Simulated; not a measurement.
# IrO2 (P4_2/mnm): electron–phonon coupling and resistivity

The plan: relax IrO2 (P4_2/mnm), check its phonons, and, if the lattice is stable, compute its Eliashberg function and ρ(T).

Main program and level: unnamed code; DFT PBE, scalar-relativistic, plane waves, PAW; PAW set soft_1.

### Step 1. Set-up

It takes space group P4_2/mnm (No. 136, tetragonal). Conventional cell: a = 4.505 Å, b = 4.505 Å, c = 3.159 Å, α = 90.00°, β = 90.00°, γ = 90.00°. Nearest to Ir lie 6 O at 1.96 to 2.00 Å. Nearest to O lie 3 Ir at 1.96 to 2.00 Å. Farther neighbours and most contacts between anions are not listed.

### Step 2. Relaxing cell and atoms

The structure is brought to rest under this functional.

input.yaml reads:

```yaml
crystal:
  lattice:
    - [4.5051, 0.0, 0.0]
    - [0.0, 4.5051, 0.0]
    - [0.0, 0.0, 3.1586]
  atoms:
    - { symbol: Ir, position: [0.0, 0.0, 0.0] }
    - { symbol: Ir, position: [0.5, 0.5, 0.5] }
    - { symbol: O, position: [0.3077, 0.3077, 0.0] }
    - { symbol: O, position: [0.1923, 0.8077, 0.5] }
    - { symbol: O, position: [0.6923, 0.6923, 0.0] }
    - { symbol: O, position: [0.8077, 0.1923, 0.5] }
kpoints:
  mp_grid: { grid: [6, 6, 8] }
hamiltonian:
  xc: pbe
  pseudopotentials: { kind: paw, paw: { folder: soft_1 } }
scf:
  occupations: { method: gaussian, width: 0.1 }
output:
  forces: true
  stress: true
  eigenvalues: true
relax:
  adjacent_minimum: "off"
  f_tol: 0.005
  max_steps: 80
  cell: { stress_tol: 0.05 }
```

Run with:

```sh
dft run input.yaml --threads 16 --pin off --max-ram 92160MiB --backend cuda --events-out ev --progress --plain --runs-dir out --max-vram 78GiB
```

Numbers of over 12 decimals in the logs are rounded to 6 here.

Output:

```text
Engine: dft, aarch64-unknown-linux-gnu
Pseudopotentials: kind: paw
Pseudopotential: Ir, paw, valence charge 17, recommended cutoff 420 eV (normal), soft_1/Ir.paw
Pseudopotential: O, paw, valence charge 6, recommended cutoff 420 eV (normal), soft_1/O.paw
Functional definition: PBE
  parameter kappa = 0.804
  parameter beta = 0.066725
  exchange = pbe_x(kappa = kappa, mu = beta*pi^2/3)
  correlation = pbe_c(beta = beta)
[...]
Crystal: 6 atoms, lattice volume = 64.107 Å³
Basis set: ecut = 420 eV, 1243 PW (Γ), exchange–correlation on 64×64×48 points (8 copies of the dense FFT grid, shifted against one another)
Bands: 35, of which v1, the nominal top of the filled ones, is band 29 counted from 1 (28 counted from 0)
Symmetry: 16 space group operations
Space group: P42/mnm (ITA 136), of the structure as read, at distance tolerance 4.0e-5 Å
k-points: 50 of 288
Non-local potential: Ir, projectors of the file, l = 0: 3, l = 1: 2, l = 2: 2, l = 3: 1
Non-local potential: O, projectors of the file, l = 0: 2, l = 1: 2, l = 2: 1
PAW form: soft (Blöchl's): semilocal exchange-correlation on the pseudo side does not see the compensation charge
PAW one-centre angular grid: Ir, 590 points (default); XC on 64 Gauss nodes
PAW one-centre angular grid: O, 110 points (default); XC on 64 Gauss nodes
Initial density: superposition of atomic densities (chi_scale 0.1, normalization cell, long waves kept (reshape's long-wave potential 0.00 eV rms))
Initial wavefunctions: pseudopotential atomic-orbital guess
[...]
Functional: x = pbe(κ = 0.804, μ = 0.219515), c = pbe(β = 0.066725)
SCF iter   1: F=—  HF=-26138.460743 eV  |F-HF|=—  |Δ(HF+E_count)|=         —  Δρ=9.15e-2  dr2=1.90e0  ethr=3.10e-3  ⟨swp⟩=5.2  Hψ=6504  notcnv=0
preconditioner: auto → Kerker (q_TF=auto, 2.683 Å⁻¹)  [metal: Δε(μ)=0.036 eV  Ē_g=10.889 eV  σ=0.100 eV  W_gap=0.20  n_scr=18 (ndim 8)  ℏωp=30.1 eV  f_vac=0.000  D(μ)=2.66/eV (n_scr^D=18)]
SCF iter   2: F=—  HF=-26138.317268 eV  |F-HF|=—  |Δ(HF+E_count)|=   1.43e-1  Δρ=5.03e-2  dr2=6.04e-1  ethr=3.10e-3  ⟨swp⟩=2.0  Hψ=2381  notcnv=0  defer=6
[...]
SCF iter   8: F=-26138.301373 eV  HF=-26138.301373 eV  |F-HF|=6.10e-8  |Δ(HF+E_count)|=   1.63e-6  Δρ=1.03e-5  dr2=4.16e-8  ethr=1.72e-10  ⟨swp⟩=8.2  Hψ=8629  notcnv=0
SCF 1 converged in 8 iterations: F = -26138.301373 eV  dr2 = 4.16e-8
  greatest PAW one-centre occupation: 1.000 electrons in one spin orbital (limit 2), on the Ir atom at site 1 (counted from 0), in its partial waves of l = 0
relax step   1: F+E_penalty+E_count = -26138.30137289 eV  Δ(F+E_penalty+E_count) = +0.000e0 eV  max|allowed force component| = 6.653e-2 eV/Å  Δτ_max = 0.0000 Å  P = +4.997 GPa  Ω = 64.107 Å³  (8 SCF iters, dr2 threshold 1.00e-7 eV, accepted)
[...]
Crystal: 6 atoms, lattice volume = 65.133 Å³
Basis set: ecut = 420 eV, 1251 PW (Γ), exchange–correlation on 64×64×48 points (8 copies of the dense FFT grid, shifted against one another)
[...]
iter 1 solved again at ethr=7.05e-6 eV; its pass at ethr=3.10e-3 eV (dr2=4.09e-3 eV) is discarded
SCF iter   1: F=—  HF=-26138.316941 eV  |F-HF|=—  |Δ(HF+E_count)|=         —  Δρ=3.21e-3  dr2=4.33e-3  ethr=7.05e-6  ⟨swp⟩=2.0  Hψ=7738  notcnv=0
preconditioner: auto → LDOS  [metal: Δε(μ)=0.037 eV  Ē_g=10.901 eV  σ=0.100 eV  W_gap=0.20  n_scr=18 (ndim 8)  ℏωp=29.8 eV  f_vac=0.033  D(μ)=2.83/eV (n_scr^D=30)  β→1.0]
SCF iter   2: F=—  HF=-26138.316425 eV  |F-HF|=—  |Δ(HF+E_count)|=   5.16e-4  Δρ=1.83e-3  dr2=9.53e-4  ethr=7.05e-6  ⟨swp⟩=2.0  Hψ=2805  notcnv=0
[...]
SCF iter   5: F=-26138.316146 eV  HF=-26138.316146 eV  |F-HF|=4.95e-8  |Δ(HF+E_count)|=   4.35e-7  Δρ=2.16e-5  dr2=1.29e-7  ethr=1.03e-9  ⟨swp⟩=5.1  Hψ=9107  notcnv=0
SCF 2 converged in 5 iterations: F = -26138.316146 eV  dr2 = 1.29e-7
relax step   2: F+E_penalty+E_count = -26138.31614588 eV  Δ(F+E_penalty+E_count) = -1.477e-2 eV  max|allowed force component| = 1.673e-2 eV/Å  Δτ_max = 0.0047 Å  P = +0.187 GPa  Ω = 65.133 Å³  energy of the carried Pulay correction = -2.938e-3 eV  (5 SCF iters, dr2 threshold 6.00e-7 eV, accepted)
[...]
Crystal: 6 atoms, lattice volume = 65.210 Å³
[...]
iter 1 solved again at ethr=3.51e-8 eV; its pass at ethr=3.10e-3 eV (dr2=2.04e-5 eV) is discarded
[...]
SCF 3 converged in 4 iterations: F = -26138.316140 eV  dr2 = 2.68e-8
relax step   3: F+E_penalty+E_count = -26138.31614024 eV  Δ(F+E_penalty+E_count) = +5.637e-6 eV  max|allowed force component| = 9.424e-3 eV/Å  Δτ_max = 0.0006 Å  P = -0.028 GPa  Ω = 65.210 Å³  energy of the carried Pulay correction = -3.158e-3 eV  (4 SCF iters, dr2 threshold 4.67e-7 eV, accepted)
[...]
relax step   4: F+E_penalty+E_count = -26138.31616896 eV  Δ(F+E_penalty+E_count) = -2.872e-5 eV  max|allowed force component| = 2.258e-3 eV/Å  Δτ_max = 0.0006 Å  P = -0.004 GPa  Ω = 65.205 Å³  energy of the carried Pulay correction = -3.143e-3 eV  (4 SCF iters, dr2 threshold 5.55e-9 eV, accepted)
[...]
relax step   5: F+E_penalty+E_count = -26138.31962361 eV  Δ(F+E_penalty+E_count) = -3.455e-3 eV  max|allowed force component| = 2.396e-3 eV/Å  Δτ_max = 0.0000 Å  P = +0.092 GPa  Ω = 65.205 Å³  stress off target by 1.19e-1 GPa  SCF on the basis re-selected at this cell (its energy is not comparable with the rows above)  (6 SCF iters)
[...]
relax step   6: F+E_penalty+E_count = -26138.31957065 eV  Δ(F+E_penalty+E_count) = +5.296e-5 eV  max|allowed force component| = 1.901e-5 eV/Å  Δτ_max = 0.0001 Å  P = +0.003 GPa  Ω = 65.226 Å³  energy of the carried Pulay correction = -5.975e-5 eV  (3 SCF iters, dr2 threshold 3.53e-8 eV, accepted)
[...]
SCF 7 converged in 4 iterations: F = -26138.319617 eV  dr2 = 3.67e-11
  greatest PAW one-centre occupation: 1.000 electrons in one spin orbital (limit 2), on the Ir atom at site 0 (counted from 0), in its partial waves of l = 0
relax step   7: F+E_penalty+E_count = -26138.31961730 eV  Δ(F+E_penalty+E_count) = -4.665e-5 eV  max|allowed force component| = 1.313e-5 eV/Å  Δτ_max = 0.0000 Å  P = +0.004 GPa  Ω = 65.226 Å³  stress off target by 4.36e-3 GPa  SCF on the basis re-selected at this cell (its energy is not comparable with the rows above)  (4 SCF iters)
basis re-selected at this cell: Δ(F+E_penalty+E_count) = -4.665e-5 eV, ΔP = +0.000 GPa vs the last step (what re-selecting the basis moved, of the pressure what is left beyond the Pulay correction that the steps carried, after the strain that the cell walked since its last selection, with what the two solves' SCF thresholds leave and, on support functions, any second-order correction that the steps lacked; it is no m [...]
SCF converged after 4 iterations
Free energy (F): -26138.319617 eV
Harris-Foulkes:  -26138.319617 eV  (|F-HF|=7.28e-12)
Internal energy: -26138.305359 eV  (E = F + TS)
E sigma→0 (E₀):  -26138.312488 eV
Entropy (-TS):   -0.014258 eV (-2.376 meV/atom)
Fermi energy:    13.999769 eV
--- Per-component energies (eV) ---
  E_band       = -479.018595
  E_kinetic    = 1745.273183
  E_local      = -4564.751892  (includes V_loc(G=0)·N_el)
  E_nonlocal   = 591.304397
  E_hartree    = 1675.652405
  E_xc         = -740.560396
  E_vxc        = -870.545400  (∫ρ·V_xc dr)
  E_paw        = -19179.637913  (= ΣΔE_a)
  E_vpaw       = -731.607849  (= ΣTr[D̂ρ^β])
  E_aug_tail   = 0.004138  (compensation charges beyond the density's cutoff)
  E_ewald      = -5665.589282
  E_smearing   = -0.014258  (= −TS)
  E_closure    = 0.000000  (closes the sum)
  Σ components = -26138.319617   (vs F -26138.319617, Δ=0.00e0)
--- Forces (eV/Å), atoms counted from 1 ---
  atom   1  Ir    -0.00000000     0.00000000     0.00000000
  atom   2  Ir    -0.00000000     0.00000000     0.00000000
  atom   3  O      0.00001313     0.00001313     0.00000000
  atom   4  O     -0.00001313     0.00001313     0.00000000
  atom   5  O     -0.00001313    -0.00001313     0.00000000
  atom   6  O      0.00001313    -0.00001313     0.00000000
  max |Σ_I F_I| component: 6.94e-18 eV/Å
--- Stress (GPa, compression-positive) ---
        0.003465       0.000000       0.000000
        0.000000       0.003465       0.000000
        0.000000       0.000000       0.004356
  P = ⅓ Tr σ = 0.0038 GPa (0.038 kbar)
--- Band table (eV; the first three rows and the last of 50) ---
  k-point 0: bands = [... 25 lower, 11.6715, 11.7193, 11.7773, 11.8793, 14.7494, 15.2306, 18.1180, 18.1180, ... 2 higher]
  k-point 1: bands = [... 25 lower, 12.0086, 12.0215, 12.4587, 12.4587, 15.0746, 15.1068, 17.7194, 17.7194, ... 2 higher]
  k-point 2: bands = [... 25 lower, 12.1706, 12.4244, 13.3437, 13.3437, 14.6422, 15.8460, 17.0017, 17.0017, ... 2 higher]
  k-point 49: bands = [... 25 lower, 12.2588, 12.8306, 12.8306, 13.5617, 13.5617, 16.2172, 16.2172, 17.1923, ... 2 higher]
--- Relaxed structure (5 steps of the walk, 5 accepted, 2 SCFs on fresh bases) ---
  F+E_penalty+E_count = -26138.31961730 eV   max|allowed force component| = 1.313e-5 eV/Å   (the final SCF, on the basis selected at the relaxed cell)
  cell:  # Å, volume = 65.2262 Å³
    - [4.529025, 0, 0.0]
    - [0, 4.529025, 0.0]
    - [0.0, 0.0, 3.179892]
  atoms:
    - { symbol: Ir, position: [0, 0, 0.0] }
    - { symbol: Ir, position: [0.500000, 0.500000, 0.500000] }
    - { symbol: O, position: [0.308427, 0.308427, 0.0] }
    - { symbol: O, position: [0.191573, 0.808427, 0.500000] }
    - { symbol: O, position: [0.691573, 0.691573, 0.0] }
    - { symbol: O, position: [0.808427, 0.191573, 0.500000] }
```

Elapsed: 5.5 s, on 1 × NVIDIA GB200 with 16 threads of Arm Neoverse V2, shared host; peak memory 1.1 GiB; 10 s of CPU time.

This run has no spin polarisation, although Ir can carry a moment.

Step by step:

```
step  energy less that of the first step (eV)  largest force component (eV/Å)  pressure (GPa)  volume (Å³)
   1                                   0.0000                          0.0665            5.00        64.11
   2                                  -0.0148                          0.0167            0.19        65.13
   3                                  -0.0148                          0.0094           -0.03        65.21
   4                                  -0.0148                          0.0023            0.00        65.21
   5                                  -0.0183                          0.0024            0.09        65.21
   6                                  -0.0182                          0.0000            0.00        65.23
  7*                                  -0.0182                          0.0000            0.00        65.23
```

Relaxation steps marked * repeat the geometry before them on a plane-wave basis chosen anew for their cell, so energy and pressure can jump there. The log counts 2 steps on a newly chosen plane-wave basis, not all of them marked here; energy and pressure can jump at such steps.

Forces are held to the 16 operations that the run works with; a distortion that breaks them can't arise in this run.

```
conventional cell, symmetrised  before  after  change
                         a (Å)   4.505  4.529  +0.5 %
                         b (Å)   4.505  4.529  +0.5 %
                         c (Å)   3.159  3.180  +0.7 %
              volume (Å³/atom)   10.68  10.87  +1.7 %
```

Numbers from this step:

| Quantity | Value |
| --- | --- |
| pressure | 0.003762 GPa |
| volume per atom | 10.87 Å³/atom |
| metallic on mesh | yes |
| gap on the k-mesh | 0 eV |

The largest force is now 1.3e-5 eV/Å and the largest stress component 0.0044 GPa.

### Step 3. Tight relaxation

No force is left; the cell is relaxed once more with another smearing and tight thresholds.

input.yaml, the sections that differ from step 2:

```yaml
crystal:
  lattice:
    - [4.529025238, 0.0, 0.0]
    - [0.0, 4.529025238, 0.0]
    - [0.0, 0.0, 3.1798915573]
  atoms:
    - { symbol: Ir, position: [0.0, 0.0, 0.0] }
    - { symbol: Ir, position: [0.5, 0.5, 0.5] }
    - { symbol: O, position: [0.3084269455, 0.3084269455, 0.0] }
    - { symbol: O, position: [0.1915730545, 0.8084269455, 0.5] }
    - { symbol: O, position: [0.6915730545, 0.6915730545, 0.0] }
    - { symbol: O, position: [0.8084269455, 0.1915730545, 0.5] }
scf:
  occupations: { method: methfessel_paxton, width: 0.2 }
relax:
  adjacent_minimum: "off"
  f_tol: 0.001
  max_steps: 60
  cell: { stress_tol: 0.01 }
# kpoints, hamiltonian, output: as in step 2
```

Output:

```text
[the first part of the log is left out]
  E_closure    = -0.000000  (closes the sum)
  Σ components = -26138.311966   (vs F -26138.311966, Δ=0.00e0)
--- Forces (eV/Å), atoms counted from 1 ---
  atom   1  Ir    -0.00000000    -0.00000000     0.00000000
  atom   2  Ir     0.00000000    -0.00000000     0.00000000
  atom   3  O     -0.00019387    -0.00019387     0.00000000
  atom   4  O      0.00019387    -0.00019387     0.00000000
  atom   5  O      0.00019387     0.00019387     0.00000000
[...]
--- Relaxed structure (2 steps of the walk, 2 accepted, 1 SCFs on fresh bases) ---
[...]
cell:  # Å, volume = 65.2172 Å³
    - [4.528609, 0, 0.0]
    - [0, 4.528609, 0.0]
    - [0.0, 0.0, 3.180039]
  atoms:
    - { symbol: Ir, position: [0, 0.0, 0.0] }
    - { symbol: Ir, position: [0.500000, 0.500000, 0.500000] }
    - { symbol: O, position: [0.308440, 0.308440, 0.0] }
    - { symbol: O, position: [0.191560, 0.808440, 0.500000] }
    - { symbol: O, position: [0.691560, 0.691560, 0.0] }
    - { symbol: O, position: [0.808440, 0.191560, 0.500000] }
[key lines of the parts left out:]
P = ⅓ Tr σ = -0.0032 GPa (-0.032 kbar)
```

The job ended after 3.2 s (1 × NVIDIA GB200 with 16 threads; peak memory 1.1 GiB).

Little changed from the start: no atom moved by 0.005 Å and no cell edge by 0.1 %.

This step gave:

* pressure: -0.003202 GPa

The largest force is now 1.9e-4 eV/Å and the largest stress component 0.0074 GPa, small enough for phonons.

[end of part 1 of 3]

[Logs are printed without paths, hosts, clocks, repeated set-up lines and the standing remarks that a program may print on its own settings, such as how far it seeks lower states.]

[Hosts, paths, dates, database ids (printed as entryN), source tags and the programs' standing remarks are cut or masked in the printed files.]
